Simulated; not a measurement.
## KF (Fm-3m): F_i (8-fold void), q = +1

Aim: the structure, spin and electronic states of F_i (8-fold void) in KF (Fm-3m) with charge +1. The model is a cell of 54 host atoms with 1 F put in.

Method: plane-wave PAW DFT, PBEsol and HSE06; relaxation and single points of a defect supercell at fixed charge in a uniform background.

### 1. The structure

The cell holds 55 atoms: 27 K and 28 F. Cell: a = 11.262 Å, b = 11.262 Å, c = 11.262 Å, α = 60.0°, β = 60.0°, γ = 60.0°. It derives from KF (space group Fm-3m). Nearest the centre at fractional (0.750, 0.750, 0.083): F55 at 0.00 Å, F54 at 2.30 Å, K49 at 2.30 Å, F32 at 2.30 Å, F44 at 2.30 Å, K13 at 2.30 Å, K37 at 2.30 Å, K51 at 2.30 Å. The cell carries charge +1.

Structure file:

```xyz
55
Lattice="0.0000 7.9632 7.9632 7.9632 0.0000 7.9632 7.9632 7.9632 0.0000" Properties=species:S:1:pos:R:3 pbc="T T T"
K     0.0000    0.0000    0.0000
F     2.6544    2.6544    2.6544
K     2.6544    2.6544    0.0000
F     5.3088    5.3088    2.6544
K     5.3088    5.3088    0.0000
F     7.9632    7.9632    2.6544
K     2.6544    0.0000    2.6544
F     5.3088    2.6544    5.3088
K     5.3088    2.6544    2.6544
F     7.9632    5.3088    5.3088
K     7.9632    5.3088    2.6544
F    10.6177    7.9632    5.3088
K     5.3088    0.0000    5.3088
F     7.9632    2.6544    7.9632
K     7.9632    2.6544    5.3088
F    10.6177    5.3088    7.9632
K    10.6177    5.3088    5.3088
F    13.2721    7.9632    7.9632
K     0.0000    2.6544    2.6544
F     2.6544    5.3088    5.3088
K     2.6544    5.3088    2.6544
F     5.3088    7.9632    5.3088
K     5.3088    7.9632    2.6544
F     7.9632   10.6177    5.3088
K     2.6544    2.6544    5.3088
F     5.3088    5.3088    7.9632
K     5.3088    5.3088    5.3088
F     7.9632    7.9632    7.9632
K     7.9632    7.9632    5.3088
F    10.6177   10.6177    7.9632
K     5.3088    2.6544    7.9632
F     7.9632    5.3088   10.6177
K     7.9632    5.3088    7.9632
F    10.6177    7.9632   10.6177
K    10.6177    7.9632    7.9632
F    13.2721   10.6177   10.6177
K     0.0000    5.3088    5.3088
F     2.6544    7.9632    7.9632
K     2.6544    7.9632    5.3088
F     5.3088   10.6177    7.9632
K     5.3088   10.6177    5.3088
F     7.9632   13.2721    7.9632
K     2.6544    5.3088    7.9632
F     5.3088    7.9632   10.6177
K     5.3088    7.9632    7.9632
F     7.9632   10.6177   10.6177
K     7.9632   10.6177    7.9632
F    10.6177   13.2721   10.6177
K     5.3088    5.3088   10.6177
F     7.9632    7.9632   13.2721
K     7.9632    7.9632   10.6177
F    10.6177   10.6177   13.2721
K    10.6177   10.6177   10.6177
F    13.2721   13.2721   13.2721
F     6.6360    6.6360   11.9449
```

The host's dielectric constants go in as inputs: 2.02 for the electrons alone, 6.21 with the ions, from a response run on this crystal (DFPT, PBEsol) at that run's own cell.

The cell's shortest repeat is 11.3 Å.

### 2. Relaxation, PBEsol

Each atom starts 0.05 Å or so off its site in a random direction: a symmetric start keeps its symmetry, and would miss off-centre moves and Jahn–Teller distortions. Forces are taken at one point at (¼, ¼, ¼). The cell holds 1 electron fewer than the neutral one, with a uniform background that keeps it neutral on the whole.

A first try with fixed occupations did not converge (80 cycles in all, 27 s). This run has a Fermi–Dirac width of 0.01 eV.

qp1.relax_smeared/input.yaml reads:

```yaml
crystal:
  lattice:
    - [0.0, 2.6544134, 2.6544134]
    - [2.6544134, 0.0, 2.6544134]
    - [2.6544134, 2.6544134, 0.0]
  atoms:
    - { symbol: K, position: [0.0, 0.0, 0.0] }
    - { symbol: F, position: [0.5, 0.5, 0.5] }
  supercell: [3, 3, 3]
  defects: [{ interstitial: { symbol: F, position: [0.75, 0.75, 0.083333] } }]
total_charge: 1
basis:
  ecutwfc: 420
  xc_grid: 2
hamiltonian:
  xc: pbesol
  pseudopotentials: { kind: paw, paw: { folder: soft_1 }, xc_functional: pbe }
kpoints:
  mp_grid: { grid: [1, 1, 1], shift: [0.25, 0.25, 0.25] }
scf:
  occupations: { method: fermi_dirac, width: 0.01 }
  max_iter: 80
output:
  forces: true
  charged_corrections:
    epsilon: 2.02
    static_epsilon: 6.21
    defect_position: [0.75, 0.75, 0.083333]
relax:
  f_tol: 0.02
  max_steps: 60
  random_displacement: { amplitude: 0.05, seed: 1000 }
checkpoint:
  write: "../qp1.relax_smeared.run"
  compress: false
  write_wavefunctions: true
  write_every: 100000
```

Started as:

```sh
$ dft run input.yaml --threads 8 --pin off --max-ram 18841MiB --backend cpu --events-out ev --progress --plain --runs-dir out
```

Numbers of over 12 decimals in the logs are rounded to 6 here.

Log:

```text
[... repeated set-up lines and file paths are left out, and long positions are rounded to six places ...]
Engine: dft, aarch64-unknown-linux-gnu
Pseudopotentials: kind: paw
Pseudopotential: K, paw, valence charge 9, recommended cutoff 420 eV (normal), soft_1/K.paw
Pseudopotential: F, paw, valence charge 7, recommended cutoff 420 eV (normal), soft_1/F.paw
Functional definition: PBEsol
  exchange = pbesol_x
  correlation = pbesol_c
Crystal: 55 atoms, lattice volume = 1009.949 Å³
Basis set: ecut = 420 eV, 19795 PW (Γ), exchange–correlation on 160×160×160 points (8 copies of the dense FFT grid, shifted against one another)
Bands: 274, of which v1, the nominal top of the filled ones, is band 219 counted from 1 (218 counted from 0)
Symmetry: 1 space group operations
k-points: 1
Non-local potential: K, projectors of the file, l = 0: 3, l = 1: 2, l = 2: 2
Non-local potential: F, projectors of the file, l = 0: 2, l = 1: 2, l = 2: 1
PAW form: soft (Blöchl's): semilocal exchange-correlation on the pseudo side does not see the compensation charge
PAW frozen core: K, regenerated for the run's functional, and the local potential with it (the file was generated under x = pbe(κ = 0.804, μ = 0.219515), c = pbe(β = 0.066725))
PAW frozen core: F, regenerated for the run's functional, and the local potential with it (the file was generated under x = pbe(κ = 0.804, μ = 0.219515), c = pbe(β = 0.066725))
PAW one-centre angular grid: K, 110 points (default); XC on 64 Gauss nodes
PAW one-centre angular grid: F, 110 points (default); XC on 64 Gauss nodes
Initial density: superposition of atomic densities (chi_scale 0.1, normalization cell, long waves kept (reshape's long-wave potential 0.40 eV rms))
Initial wavefunctions: pseudopotential atomic-orbital guess
Functional: x = pbesol(κ = 0.804, μ = 0.123457), c = pbesol(β = 0.046)
SCF iter   1: F=—  HF=-63509.618402 eV  |F-HF|=—  |Δ(HF+E_count)|=         —  Δρ=2.18e-1  dr2=4.78e2  ethr=3.10e-3  ⟨swp⟩=7.0  Hψ=1144  notcnv=0  defer=32
preconditioner: auto → Resta (q_TF=auto, 2.374 Å⁻¹)  ε∞=3.4  [insulator: Δε(μ)=0.127 eV  Ē_g=14.790 eV  σ=0.010 eV  W_gap=1.00  n_scr=258 (ndim 8)  ℏωp=22.9 eV  f_vac=0.000  D(μ)=0.70/eV (n_scr^D=0)  ε∞_Penn≈3.4]
SCF iter   2: F=—  HF=-63424.594618 eV  |F-HF|=—  |Δ(HF+E_count)|=    8.50e1  Δρ=6.41e-2  dr2=4.62e1  ethr=3.10e-3  ⟨swp⟩=4.0  Hψ=642  notcnv=0  defer=46
SCF iter   3: F=—  HF=-63416.796772 eV  |F-HF|=—  |Δ(HF+E_count)|=    7.80e0  Δρ=5.55e-2  dr2=2.94e1  ethr=3.10e-3  ⟨swp⟩=3.0  Hψ=608  notcnv=0  defer=46
SCF iter   4: F=—  HF=-63414.460510 eV  |F-HF|=—  |Δ(HF+E_count)|=    2.34e0  Δρ=3.84e-2  dr2=1.18e1  ethr=3.10e-3  ⟨swp⟩=2.0  Hψ=516  notcnv=0  defer=46
SCF iter   5: F=—  HF=-63414.099941 eV  |F-HF|=—  |Δ(HF+E_count)|=   3.61e-1  Δρ=4.45e-2  dr2=1.96e1  ethr=2.70e-3  ⟨swp⟩=2.0  Hψ=323  notcnv=0  defer=46
SCF iter   6: F=—  HF=-63414.066733 eV  |F-HF|=—  |Δ(HF+E_count)|=   3.32e-2  Δρ=2.79e-2  dr2=9.12e0  ethr=2.70e-3  ⟨swp⟩=3.0  Hψ=317  notcnv=0  defer=46
SCF iter   7: F=—  HF=-63414.380905 eV  |F-HF|=—  |Δ(HF+E_count)|=   3.14e-1  Δρ=3.63e-2  dr2=1.01e1  ethr=2.08e-3  ⟨swp⟩=2.0  Hψ=408  notcnv=0  defer=46
SCF iter   8: F=—  HF=-63413.666307 eV  |F-HF|=—  |Δ(HF+E_count)|=   7.15e-1  Δρ=2.66e-2  dr2=5.58e0  ethr=2.08e-3  ⟨swp⟩=2.0  Hψ=408  notcnv=0  defer=46
SCF iter   9: F=—  HF=-63413.617144 eV  |F-HF|=—  |Δ(HF+E_count)|=   4.92e-2  Δρ=1.78e-2  dr2=2.61e0  ethr=1.27e-3  ⟨swp⟩=1.0  Hψ=228  notcnv=0  defer=46
SCF iter  10: F=—  HF=-63413.537764 eV  |F-HF|=—  |Δ(HF+E_count)|=   7.94e-2  Δρ=1.78e-2  dr2=4.91e0  ethr=5.96e-4  ⟨swp⟩=2.0  Hψ=322  notcnv=0  defer=46
SCF iter  11: F=—  HF=-63413.914837 eV  |F-HF|=—  |Δ(HF+E_count)|=   3.77e-1  Δρ=3.19e-2  dr2=9.05e0  ethr=5.96e-4  ⟨swp⟩=4.0  Hψ=246  notcnv=0  defer=46
SCF iter  12: F=—  HF=-63413.648223 eV  |F-HF|=—  |Δ(HF+E_count)|=   2.67e-1  Δρ=2.78e-2  dr2=6.92e0  ethr=5.96e-4  ⟨swp⟩=2.0  Hψ=322  notcnv=0  defer=46
SCF iter  13: F=—  HF=-63413.598298 eV  |F-HF|=—  |Δ(HF+E_count)|=   4.99e-2  Δρ=2.31e-2  dr2=4.11e0  ethr=5.96e-4  ⟨swp⟩=1.0  Hψ=228  notcnv=0  defer=46
SCF iter  14: F=—  HF=-63413.494952 eV  |F-HF|=—  |Δ(HF+E_count)|=   1.03e-1  Δρ=1.56e-2  dr2=2.05e0  ethr=5.96e-4  ⟨swp⟩=1.0  Hψ=228  notcnv=0  defer=46
SCF iter  15: F=—  HF=-63413.489542 eV  |F-HF|=—  |Δ(HF+E_count)|=   5.41e-3  Δρ=1.09e-2  dr2=1.20e0  ethr=4.68e-4  ⟨swp⟩=2.0  Hψ=317  notcnv=0  defer=46
SCF iter  16: F=—  HF=-63413.470405 eV  |F-HF|=—  |Δ(HF+E_count)|=   1.91e-2  Δρ=1.01e-2  dr2=9.99e-1  ethr=2.74e-4  ⟨swp⟩=1.0  Hψ=228  notcnv=0  defer=46
SCF iter  17: F=—  HF=-63413.463575 eV  |F-HF|=—  |Δ(HF+E_count)|=   6.83e-3  Δρ=1.17e-2  dr2=1.28e0  ethr=2.28e-4  ⟨swp⟩=1.0  Hψ=228  notcnv=0  defer=46
SCF iter  18: F=—  HF=-63413.461448 eV  |F-HF|=—  |Δ(HF+E_count)|=   2.13e-3  Δρ=1.09e-2  dr2=1.65e0  ethr=2.28e-4  ⟨swp⟩=1.0  Hψ=228  notcnv=0  defer=46
SCF iter  19: F=—  HF=-63413.449339 eV  |F-HF|=—  |Δ(HF+E_count)|=   1.21e-2  Δρ=5.15e-3  dr2=2.22e-1  ethr=2.28e-4  ⟨swp⟩=1.0  Hψ=228  notcnv=0  defer=46
SCF iter  20: F=—  HF=-63413.446763 eV  |F-HF|=—  |Δ(HF+E_count)|=   2.58e-3  Δρ=2.50e-3  dr2=6.85e-2  ethr=5.06e-5  ⟨swp⟩=2.0  Hψ=317  notcnv=0  defer=46
SCF iter  21: F=—  HF=-63413.447658 eV  |F-HF|=—  |Δ(HF+E_count)|=   8.94e-4  Δρ=3.31e-3  dr2=1.35e-1  ethr=1.56e-5  ⟨swp⟩=6.0  Hψ=245  notcnv=0  defer=46
SCF iter  22: F=—  HF=-63413.446786 eV  |F-HF|=—  |Δ(HF+E_count)|=   8.72e-4  Δρ=2.55e-3  dr2=6.23e-2  ethr=1.56e-5  ⟨swp⟩=1.0  Hψ=228  notcnv=0  defer=46
SCF iter  23: F=—  HF=-63413.446476 eV  |F-HF|=—  |Δ(HF+E_count)|=   3.09e-4  Δρ=1.46e-3  dr2=2.89e-2  ethr=1.42e-5  ⟨swp⟩=1.0  Hψ=228  notcnv=0  defer=46
SCF iter  24: F=—  HF=-63413.446529 eV  |F-HF|=—  |Δ(HF+E_count)|=   5.24e-5  Δρ=1.59e-3  dr2=3.64e-2  ethr=6.59e-6  ⟨swp⟩=1.0  Hψ=228  notcnv=0  defer=46
SCF iter  25: F=—  HF=-63413.446062 eV  |F-HF|=—  |Δ(HF+E_count)|=   4.67e-4  Δρ=7.85e-4  dr2=8.52e-3  ethr=6.59e-6  ⟨swp⟩=1.0  Hψ=228  notcnv=0  defer=46
SCF iter  26: F=—  HF=-63413.447381 eV  |F-HF|=—  |Δ(HF+E_count)|=   1.32e-3  Δρ=4.45e-4  dr2=2.07e-3  ethr=1.95e-6  ⟨swp⟩=1.0  Hψ=274  notcnv=0  defer=46
SCF iter  27: F=—  HF=-63413.447368 eV  |F-HF|=—  |Δ(HF+E_count)|=   1.31e-5  Δρ=8.94e-4  dr2=9.07e-3  ethr=4.73e-7  ⟨swp⟩=1.0  Hψ=228  notcnv=0  defer=46  recentre
SCF iter  28: F=—  HF=-63413.447308 eV  |F-HF|=—  |Δ(HF+E_count)|=   6.05e-5  Δρ=3.93e-4  dr2=9.10e-4  ethr=4.73e-7  ⟨swp⟩=1.0  Hψ=228  notcnv=0  defer=46
SCF iter  29: F=—  HF=-63413.447275 eV  |F-HF|=—  |Δ(HF+E_count)|=   3.28e-5  Δρ=1.55e-4  dr2=2.87e-4  ethr=2.08e-7  ⟨swp⟩=1.0  Hψ=228  notcnv=0  defer=46
[...]
[... the SCF cycles and remarks between the steps are left out from here to the last step ...]
relax step   2: F+E_penalty+E_count = -63414.00360916 eV  Δ(F+E_penalty+E_count) = -5.564e-1 eV  max|allowed force component| = 2.681e-1 eV/Å  Δτ_max = 0.1864 Å  (41 SCF iters, dr2 threshold 5.87e-5 eV, accepted)
relax step   3: F+E_penalty+E_count = -63414.19576414 eV  Δ(F+E_penalty+E_count) = -1.922e-1 eV  max|allowed force component| = 1.833e-1 eV/Å  Δτ_max = 0.2000 Å  (33 SCF iters, dr2 threshold 4.49e-6 eV, accepted)
relax step   4: F+E_penalty+E_count = -63414.24317156 eV  Δ(F+E_penalty+E_count) = -4.741e-2 eV  max|allowed force component| = 2.727e-1 eV/Å  Δτ_max = 0.1502 Å  (43 SCF iters, dr2 threshold 2.57e-6 eV, accepted)
relax step   5: F+E_penalty+E_count = -63414.32048705 eV  Δ(F+E_penalty+E_count) = -7.732e-2 eV  max|allowed force component| = 3.141e-1 eV/Å  Δτ_max = 0.2000 Å  (24 SCF iters, dr2 threshold 3.47e-5 eV, accepted)
relax step   6: F+E_penalty+E_count = -63414.40738427 eV  Δ(F+E_penalty+E_count) = -8.690e-2 eV  max|allowed force component| = 2.910e-1 eV/Å  Δτ_max = 0.1949 Å  (22 SCF iters, dr2 threshold 9.87e-5 eV, accepted)
relax step   7: F+E_penalty+E_count = -63414.49837500 eV  Δ(F+E_penalty+E_count) = -9.099e-2 eV  max|allowed force component| = 2.825e-1 eV/Å  Δτ_max = 0.1961 Å  (24 SCF iters, dr2 threshold 7.27e-5 eV, accepted)
relax step   8: F+E_penalty+E_count = -63414.62045351 eV  Δ(F+E_penalty+E_count) = -1.221e-1 eV  max|allowed force component| = 3.298e-1 eV/Å  Δτ_max = 0.1969 Å  (17 SCF iters, dr2 threshold 6.85e-5 eV, accepted)
relax step   9: F+E_penalty+E_count = -63414.65870230 eV  Δ(F+E_penalty+E_count) = -3.825e-2 eV  max|allowed force component| = 6.714e-1 eV/Å  Δτ_max = 0.1947 Å  (8 SCF iters, dr2 threshold 1.00e-4 eV, accepted)
relax step  10: F+E_penalty+E_count = -63414.69878110 eV  Δ(F+E_penalty+E_count) = -4.008e-2 eV  max|allowed force component| = 3.407e-1 eV/Å  Δτ_max = 0.1903 Å  (14 SCF iters, dr2 threshold 1.00e-4 eV, accepted)
relax step  11: F+E_penalty+E_count = -63414.76069252 eV  Δ(F+E_penalty+E_count) = -6.191e-2 eV  max|allowed force component| = 7.238e-2 eV/Å  Δτ_max = 0.1376 Å  (8 SCF iters, dr2 threshold 2.99e-5 eV, accepted)
SCF iter   1: F=—  HF=-63414.768687 eV  |F-HF|=—  |Δ(HF+E_count)|=         —  Δρ=5.67e-3  dr2=9.72e-2  ethr=1.99e-4  ⟨swp⟩=5.0  Hψ=631  notcnv=0  defer=47
SCF iter   2: F=—  HF=-63414.780145 eV  |F-HF|=—  |Δ(HF+E_count)|=   1.15e-2  Δρ=5.49e-3  dr2=1.78e-1  ethr=2.22e-5  ⟨swp⟩=3.0  Hψ=518  notcnv=0  defer=49
SCF iter   3: F=—  HF=-63414.761899 eV  |F-HF|=—  |Δ(HF+E_count)|=   1.82e-2  Δρ=2.46e-3  dr2=1.25e-2  ethr=2.22e-5  ⟨swp⟩=3.0  Hψ=424  notcnv=0  defer=49
SCF iter   4: F=—  HF=-63414.761744 eV  |F-HF|=—  |Δ(HF+E_count)|=   1.55e-4  Δρ=4.82e-4  dr2=7.74e-4  ethr=2.86e-6  ⟨swp⟩=2.0  Hψ=423  notcnv=0  defer=49
SCF iter   5: F=—  HF=-63414.761681 eV  |F-HF|=—  |Δ(HF+E_count)|=   6.36e-5  Δρ=1.35e-4  dr2=7.11e-5  ethr=1.77e-7  ⟨swp⟩=2.0  Hψ=418  notcnv=0  defer=49
SCF iter   6: F=—  HF=-63414.763219 eV  |F-HF|=—  |Δ(HF+E_count)|=   1.54e-3  Δρ=3.22e-5  dr2=7.12e-6  ethr=1.62e-8  ⟨swp⟩=2.0  Hψ=391  notcnv=0  defer=49
SCF iter   7: F=—  HF=-63414.763219 eV  |F-HF|=—  |Δ(HF+E_count)|=   2.71e-7  Δρ=1.27e-5  dr2=1.53e-6  ethr=1.63e-9  ⟨swp⟩=2.0  Hψ=407  notcnv=0  defer=49
SCF iter   8: F=—  HF=-63414.763220 eV  |F-HF|=—  |Δ(HF+E_count)|=   7.80e-7  Δρ=4.90e-6  dr2=2.58e-7  ethr=3.49e-10  ⟨swp⟩=2.0  Hψ=406  notcnv=0  defer=49
SCF iter   9: F=-63414.763220 eV  HF=-63414.763220 eV  |F-HF|=6.58e-9  |Δ(HF+E_count)|=   1.17e-7  Δρ=1.96e-6  dr2=2.73e-8  ethr=2.28e-11  ⟨swp⟩=4.0  Hψ=717  notcnv=0
SCF 12 converged in 9 iterations: F = -63414.763220 eV  dr2 = 2.73e-8
relax step  12: F+E_penalty+E_count = -63414.76321991 eV  Δ(F+E_penalty+E_count) = -2.527e-3 eV  max|allowed force component| = 7.107e-3 eV/Å  Δτ_max = 0.0384 Å  (9 SCF iters, accepted)
NSCF: frozen V_eff on 1 k-points
the band table was solved once a step of the walk had ended and its energy, with any forces and stress, was formed, with the checks that follow a solve (1091 applications of the Hamiltonian). They found nothing against the state; [...]
SCF converged after 9 iterations
Free energy (F): -63414.763220 eV
Harris-Foulkes:  -63414.763220 eV  (|F-HF|=6.58e-9)
Internal energy: -63414.763220 eV  (E = F + TS)
E sigma→0 (E₀):  -63414.763220 eV
Fermi energy:    1.840194 eV
--- Per-component energies (eV) ---
  E_band       = -3366.485807
  E_kinetic    = 12420.060561
  E_local      = -30514.700220  (includes V_loc(G=0)·N_el)
  E_nonlocal   = 2810.089410
  E_hartree    = 10973.558514
  E_xc         = -5758.320084
  E_vxc        = -7204.209287  (∫ρ·V_xc dr)
  E_paw        = -26109.799279  (= ΣΔE_a)
  E_vpaw       = -2824.857619  (= ΣTr[D̂ρ^β])
  E_aug_tail   = 0.019444  (compensation charges beyond the density's cutoff)
  E_ewald      = -27239.772863
  E_core_change = 4.101297  (= ΣΔE_core)
  E_smearing   = -0.000000  (= −TS)
  E_closure    = 0.000000  (closes the sum)
  E_deformation_potential = 13.143890  (in the stress; not in F)
  Σ components = -63414.763220   (vs F -63414.763220, Δ=0.00e0)
--- Forces (eV/Å), atoms counted from 1 ---
  atom   1  K      0.00015086    -0.00017626    -0.00119593
  atom   2  F     -0.00164684     0.00159248    -0.00037182
  [... 10 atoms left out ...]
  atom  13  K     -0.00052900    -0.00014710    -0.00013882
  [... 18 atoms left out ...]
  atom  32  F     -0.00462790     0.00386119     0.00082740
  [... 4 atoms left out ...]
  atom  37  K     -0.00030791     0.00007471     0.00319633
  [... 6 atoms left out ...]
  atom  44  F      0.00098314    -0.00064175     0.00041681
  [... 3 atoms left out ...]
  atom  48  F     -0.00413383     0.00221735    -0.00056809
  atom  49  K     -0.00709893    -0.00663351     0.00212490
  atom  50  F      0.00051187     0.00038228     0.00175888
  atom  51  K      0.00576128     0.00710759     0.00147880
  [... 2 atoms left out ...]
  atom  54  F     -0.00012754    -0.00075625     0.00169586
  atom  55  F     -0.00248567     0.00311941    -0.00110395
  max |Σ_I F_I| component: 8.14e-5 eV/Å
--- Charged-cell corrections in eV (Makov–Payne, q = +1.000 e, ε = 6.210) ---
  F (periodic)     = -63414.763220  (uncorrected; the corrections below are reported, never added to it)
  E_corr1          = +0.333762  (monopole, q²α_M/2εL)
  F Makov-Payne    = -63414.429458  (F + E_corr1; no measured alignment; for a localised charge, not one spread in a band: unchecked)
  no potential alignment in this run, which stands beside a crystal: run the host's input off dft write-host-input, and read the two finished runs by dft place-levels (neither reads a slab, a wire or a sheet, whose cell leaves a vacuum)
--- Band table (eV) ---
  k-point 0: bands = ["-24.4420", "-24.3987", "-24.3386", "-24.3219", [... 266 left out ...] "12.1416", "12.2187", "12.2219", "12.3553"]
--- Relaxed structure (12 steps of the walk, 12 accepted, 0 SCFs on fresh bases) ---
  F+E_penalty+E_count = -63414.76321991 eV   max|allowed force component| = 7.107e-3 eV/Å
  atoms:
    - { symbol: K, position: [0.000779, 0.000561, 0.003201] }
    - { symbol: F, position: [0.168154, 0.168570, 0.165557] }
    [... 10 atoms left out ...]
    - { symbol: K, position: [0.000173, 0.678192, -0.005244] }
    [... 18 atoms left out ...]
    - { symbol: F, position: [0.512865, 0.823782, 0.165657] }
    [... 4 atoms left out ...]
    - { symbol: K, position: [0.678224, -0.000152, -0.005128] }
    [... 6 atoms left out ...]
    - { symbol: F, position: [0.818895, 0.517856, 0.165508] }
    [... 3 atoms left out ...]
    - { symbol: F, position: [0.844850, 0.491871, 0.824073] }
    - { symbol: K, position: [0.668735, 0.667875, -0.048568] }
    - { symbol: F, position: [0.832310, 0.832034, 0.174419] }
    - { symbol: K, position: [0.668682, 0.667911, 0.379832] }
    [... 2 atoms left out ...]
    - { symbol: F, position: [0.832355, 0.832006, 0.829065] }
    - { symbol: F, position: [0.665718, 0.671045, 0.165547] }
```

The job ended after 2.4 min (8 threads of Arm Neoverse V2, shared host; peak memory 1.8 GiB).

The steps of the relaxation:

```
step  energy less that of the first step (eV)  largest force component (eV/Å)
   1                                   0.0000                          0.9690
   2                                  -0.5564                          0.2681
   3                                  -0.7485                          0.1833
   4                                  -0.7959                          0.2727
   5                                  -0.8732                          0.3141
   6                                  -0.9601                          0.2910
   7                                  -1.0511                          0.2825
   8                                  -1.1732                          0.3298
   9                                  -1.2114                          0.6714
  10                                  -1.2515                          0.3407
  11                                  -1.3134                          0.0724
  12                                  -1.3160                          0.0071
```

The atoms that moved most (Å, from the sites as typed, ahead of the random displacement, the mean shift of all atoms taken out):

```csv
atom,dx,dy,dz,length
F55,0.021,-0.021,-1.303,1.303
K51,0.376,0.382,0.023,0.536
K49,-0.382,-0.375,0.023,0.536
F44,0.128,-0.129,0.024,0.183
F48,-0.143,0.013,0.024,0.146
F46,-0.014,0.143,0.024,0.146
F34,0.138,-0.009,0.024,0.141
F36,0.010,-0.138,0.024,0.140
```

The largest force component ends at 0.0071 eV/Å, within the tolerance of 0.02 eV/Å. The energy fell by 1.32 eV, counted from the randomly displaced start.

Neighbours of F55 at the end:

| atom | distance (Å) |
| --- | --- |
| F32 | 1.721 |
| F44 | 1.725 |
| K49 | 2.412 |
| K51 | 2.413 |
| K37 | 3.249 |
| K33 | 3.251 |
| F50 | 3.254 |
| F54 | 3.254 |
| F26 | 3.254 |
| F28 | 3.254 |
| K13 | 3.286 |
| K45 | 3.286 |

Among the atoms that came to bonding distance: F32–F55 1.72 Å (from 2.30); F44–F55 1.73 Å (from 2.30).

(Continued in part 2 of 2.)

[Logs are printed without paths, hosts, clocks, repeated set-up lines and the standing remarks that a program may print on its own settings, such as how far it seeks lower states.]

[Hosts, paths, dates, database ids (printed as entryN), source tags and the programs' standing remarks are cut or masked in the printed files.]

[A defect's name tells the site on which it was built; relaxed atoms can leave that site.]

[For some hosts the program warned that the k-mesh of the response run may be too coarse for force constants and the static dielectric constant; such warnings are not shown here.]
